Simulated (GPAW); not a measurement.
# AlHO2 (Pmn2_1): G0W0 with GPAW, start to end, part 2 of 2

Wanted: ground state, empty states, screening and self-energy for AlHO2 (Pmn2_1).

GPAW 26.7.0; LDA and many-body steps on it, plane waves. Known limits of the many-body steps: not at the basis limit; coarse k mesh.

So far. Step 3 (Bands along the symmetry lines): The gap is 5.972 eV, as in the run before at this level. Step 4 (Empty states on the mesh, 4×2×2 mesh, 199 bands): On this mesh the gap is 5.972 eV.

### Step 5. Screening and self-energy, 4×2×2 mesh, 88 bands, screening to 78 eV

G0W0 replaces the xc potential by the self-energy, built once from these orbitals. Only a window of levels is corrected, while the sums run over the empty bands that the input names.

This step: G0W0 on LDA, plane waves, PAW.

Contents of run.py:

```python
import json
import numpy as np
from gpaw.mpi import world
from gpaw.response.g0w0 import G0W0

gw = G0W0('full.gpw',
    filename='gw',
    kpts=[0],
    bands=(14, 18),
    ecut=78,
    nbands=88,
    integrate_gamma='WS',
    ppa=True)
gw.calculate()
res = {mode: {k: v for k, v in r.items() if k != 'sigma_eskwn'}
       for mode, r in gw.all_results.items()}

if world.rank == 0:
    with open('result.json', 'w') as f:
        json.dump(res, f, default=lambda x: x.tolist())
```

Command:

```console
$ mpirun -n 4 gpaw python run.py
```

Numbers of over 12 decimals in the logs are rounded to 6 here.

Log:

```text
Using integrator: PointIntegrator
FrequencyGridDescriptor(from 0.000+0.000j to 0.000+27.211j eV, 2 points)
Nonperiodic BCs:  [False False False]
Using integrator: PointIntegrator
FrequencyGridDescriptor(from 0.000+0.000j to 0.000+27.211j eV, 2 points)
Nonperiodic BCs:  [False False False]
  ___  _ _ _
 |   || | | |
 | | || | | |
 |__ ||_____|
 |___|

BZ k-points: Symmetries present (total): 2

  [... matrices ...]
16 k-points: 4 x 2 x 2 Monkhorst-Pack grid + [1/8,1/4,1/4]
12 k-points in the irreducible part of the Brillouin zone
       k-points in crystal coordinates                weights
   0:     0.00000000    0.00000000    0.00000000          1/16
   1:     0.00000000    0.00000000    0.50000000          1/16
   2:     0.00000000    0.50000000    0.00000000          1/16
   3:     0.00000000    0.50000000    0.50000000          1/16
   4:     0.25000000    0.00000000    0.00000000          2/16
   5:     0.25000000    0.00000000    0.50000000          2/16
   6:     0.25000000    0.50000000    0.00000000          2/16
   7:     0.25000000    0.50000000    0.50000000          2/16
   8:     0.50000000    0.00000000    0.00000000          1/16
   9:     0.50000000    0.00000000    0.50000000          1/16
          ...
  11:     0.50000000    0.50000000    0.50000000          1/16

Distributing spins, k-points and bands (1 x 1 x 4) over 4 processes
Number of blocks: 1

Quasi particle states:
k-points (IBZ indices): [0]
Band range: (14, 18)
  [... matrices ...]
Computational parameters:
Plane wave cut-off: 78 eV
Number of bands: 88
Coulomb cutoff: None
Broadening: 0.1 eV

fxc modes: GW
Kernel: RPA
Using Godby-Needs plasmon-pole approximation:
  Fitting energy: i*E0, E0 = 1.000 Hartree
Summing all q:

Calculating screened Coulomb potential
No Coulomb truncation
FrequencyGridDescriptor(from 0.000+0.000j to 0.000+27.211j eV, 2 points)
Removing empty qpoint cache files...

Calculating chi0 body with:
    Ground state adapter containing:
    Number of spins: 1
    Number of kpoints: 16
    Number of irreducible kpoints: 12
    Number of completely occupied states: 16
    Number of partially occupied states: 16
    Occupied states memory: 2.53125 M / cpu

    Linear response parametrization:
    q_c: [0.0, 0.0, 0.0]
    Number of frequency points: 2
    Planewave cutoff: 78.0
    Number of bands: 88
    Number of planewaves: 77
    Broadening (eta): 1e-06
    comm.size: 4
    kncomm.size: 4
    blockcomm.size: 1

    Memory estimate of potentially large arrays:
        chi0_wGG: 0.180939 M / cpu
Integrating chi0 body.

Symmetries of q_c:
    Direct symmetries (Uq -> q): 2
    Indirect symmetries (TUq -> q): 2
In total 4 allowed symmetries.

  [... matrices ...]
12 groups of equivalent kpoints. 25.0% reduction.

Integral kind: response function
Integrating chi0 head and wings.

Symmetries of q_c:
    Direct symmetries (Uq -> q): 2
    Indirect symmetries (TUq -> q): 2
In total 4 allowed symmetries.

  [... matrices ...]
12 groups of equivalent kpoints. 25.0% reduction.

Integral kind: response function wings

Calculating chi0 body with:
    Ground state adapter containing:
    Number of spins: 1
    Number of kpoints: 16
    Number of irreducible kpoints: 12
    Number of completely occupied states: 16
    Number of partially occupied states: 16
    Occupied states memory: 2.53125 M / cpu

    Linear response parametrization:
[... the further q-points ...]

Results:
f:      Occupation numbers
eps:     KS-eigenvalues [eV]
vxc:     KS vxc [eV]
exx:     Exact exchange [eV]
sigma:   Self-energies [eV]
dsigma:  Self-energy derivatives
Z:       Renormalization factors
qp:      QP-energies [eV]

k-point 0 (0): (0.000, 0.000, 0.000)                GW
band       f     eps     vxc     exx   sigma  dsigma       Z      qp
                                                                   GW
  14   1.000   4.872 -21.768 -26.974   4.381  -0.221   0.819   4.196
  15   1.000   5.078 -21.574 -26.873   4.434  -0.223   0.818   4.371
  16   0.000  11.051 -16.830 -11.248  -3.589  -0.166   0.857  12.760
  17   0.000  14.001 -11.887  -5.901  -3.851  -0.152   0.868  15.853
```

Wall time 14 s (4 MPI ranks of Arm Neoverse V1, shared host); peak memory 1.1 GiB.

This step gave:

```yaml
g0w0_gap_on_the_points_computed: 8.389 eV
least_direct_g0w0_gap_on_the_computed_points: 8.389 eV
z_at_the_valence_top: 0.8180
z_at_the_conduction_bottom: 0.8573
starting_gap_on_the_mesh: 5.972 eV
k_of_the_valence_top: 0, 0, 0
k_of_the_conduction_bottom: 0, 0, 0
```

The gap on the mesh goes from 5.97 eV to 8.39 eV, a correction of +2.42 eV.

Limits: finite bands, cutoff and mesh; coarse k mesh. v1 is the top filled band, c1 the lowest empty one. The levels before and after the correction (eV, zero at the valence-band top of each column):

|  | conduction bottom | valence top |
| --- | --- | --- |
| Kohn-Sham | 5.97 | 0.00 |
| G0W0 | 8.39 | 0.00 |

|  | level | energy (eV) |
| --- | --- | --- |
| Kohn-Sham | Γ v2 | -0.206 |
| Kohn-Sham | Γ v1 | 0.000 |
| Kohn-Sham | Γ c1 | 5.972 |
| Kohn-Sham | Γ c2 | 8.922 |
| G0W0 | Γ v2 | -0.175 |
| G0W0 | Γ v1 | 0.000 |
| G0W0 | Γ c1 | 8.389 |
| G0W0 | Γ c2 | 11.482 |

### Step 6. Where the time went

Times are wall times on 4 MPI ranks of Arm Neoverse V1, shared host, good to a factor of about two.

| step | time | share | memory (GiB) |
| --- | --- | --- | --- |
| ground state | 27 s | 25 % | 0.77 |
| bands along the symmetry lines | 33 s | 32 % | 0.82 |
| empty states on the mesh | 31 s | 29 % | 2.0 |
| screening and self-energy | 14 s | 14 % | 1.1 |

### Step 7. What came out

| Property | Result |
| --- | --- |
| LDA gap | 5.97 eV, direct |
| G0W0 gap on the mesh | 8.39 eV |
| GW settings | 4×2×2 mesh, 88 bands, screening to 78 eV, Godby-Needs plasmon pole |
| known limits | not at the basis limit; coarse k mesh |

G0W0 moves the gap on the mesh from 5.97 eV to 8.39 eV (+2.42 eV), with Z of 0.82 and 0.86 at the edges. Only 1 of the mesh's irreducible points was corrected, so a valley elsewhere could overtake. Bands and cutoff are finite, so the gap is not at the basis limit. The miss can reach some tenths of an eV and take either sign; the mesh is an error of its own. These stock PAW sets were not made for GW. In the G0W0 run levels were corrected at 1 k point alone, so a gap called «on the mesh» is the least over those, and an edge elsewhere would be missed. The 4×2×2 mesh is coarse for this cell, which bears on the long-range parts of exchange and screening. Mesh or cutoff lie under what a gap needs, so these runs test behaviour and cost; their gaps are not to be quoted.

[Paths, hosts, dates, memory and timing lines, banners, echoed tables and standing remarks are left out of the program output.]

[Logs are printed without paths, hosts, clocks, repeated set-up lines and the standing remarks that a program may print on its own settings, such as how far it seeks lower states.]

[Runs of the session that timed out or met a known fault of the program may be left out.]

[Hosts, paths, dates, database ids (printed as entryN), source tags and the programs' standing remarks are cut or masked in the printed files.]
